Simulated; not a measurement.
Records of electronic-structure calculations.

Lattice dynamics of InPd (Pm-3m). The structure is cubic, space group Pm-3m (No. 221). The conventional cell has a = 3.247 Å, b = 3.247 Å, c = 3.247 Å, α = 90.00°, β = 90.00°, γ = 90.00°. Nearest to In lie 8 Pd at 2.81 Å. Nearest to Pd lie 8 In at 2.81 Å. Farther neighbours are not listed. The calculation used DFT PBEsol, scalar-relativistic, plane waves, PAW; PAW set soft_1, with cutoff 420 eV, 16×16×16 k-mesh, 4×4×4 q-mesh, Methfessel-Paxton occupations, smearing width 0.2 eV, PAW set soft 1 in one of its runs. The space group (within 0.01 Å) is Pm-3m, the volume per atom is 17.1 Å³ and the electronic character is no gap on this mesh. The highest optical mode at the zone centre (no LO-TO term) is 145 cm⁻¹ and the lowest optical zone-centre mode is 145 cm⁻¹. The lowest mode on the q mesh (acoustic modes at Γ apart) is 29.4 cm⁻¹ and the highest frequency on the path or at a solved wavevector is 174 cm⁻¹. The zero-point energy per atom is 19.7 meV. The heat capacity at 300 K is 24.3 J/(mol atoms K), the vibrational entropy at 300 K is 44.5 J/(mol atoms K) and the Debye temperature (second moment) is 212 K. The imaginary modes on the 4×4×4 q mesh are none. It took 2 runs, 12 min in all on 4 threads of Arm Neoverse V1, shared host (the runs of this entry). The structure is a minimum as far as tested: no mode is imaginary at the 10 irreducible wavevectors of the 4×4×4 mesh, and the softest away from the acoustic zeros lies at 29 cm⁻¹. The optical modes at Γ form one degenerate level at 145 cm⁻¹. The program's warnings: eigensolver not converged. With no gap, or one that is small against the smearing, the frequencies hang on the k mesh and the smearing, most of all near Kohn anomalies. The phonon runs are without spin polarisation, although the cell has an odd electron count. The PAW files were made for PBE and serve the other functionals too. A phonon run warned that its eigensolver left some bands unconverged in a pass. These are harmonic frequencies at zero temperature: anharmonic shifts, linewidths and thermal expansion are left out.

[Hosts, paths, dates, database ids (printed as entryN), source tags and the programs' standing remarks are cut or masked in the printed files.]
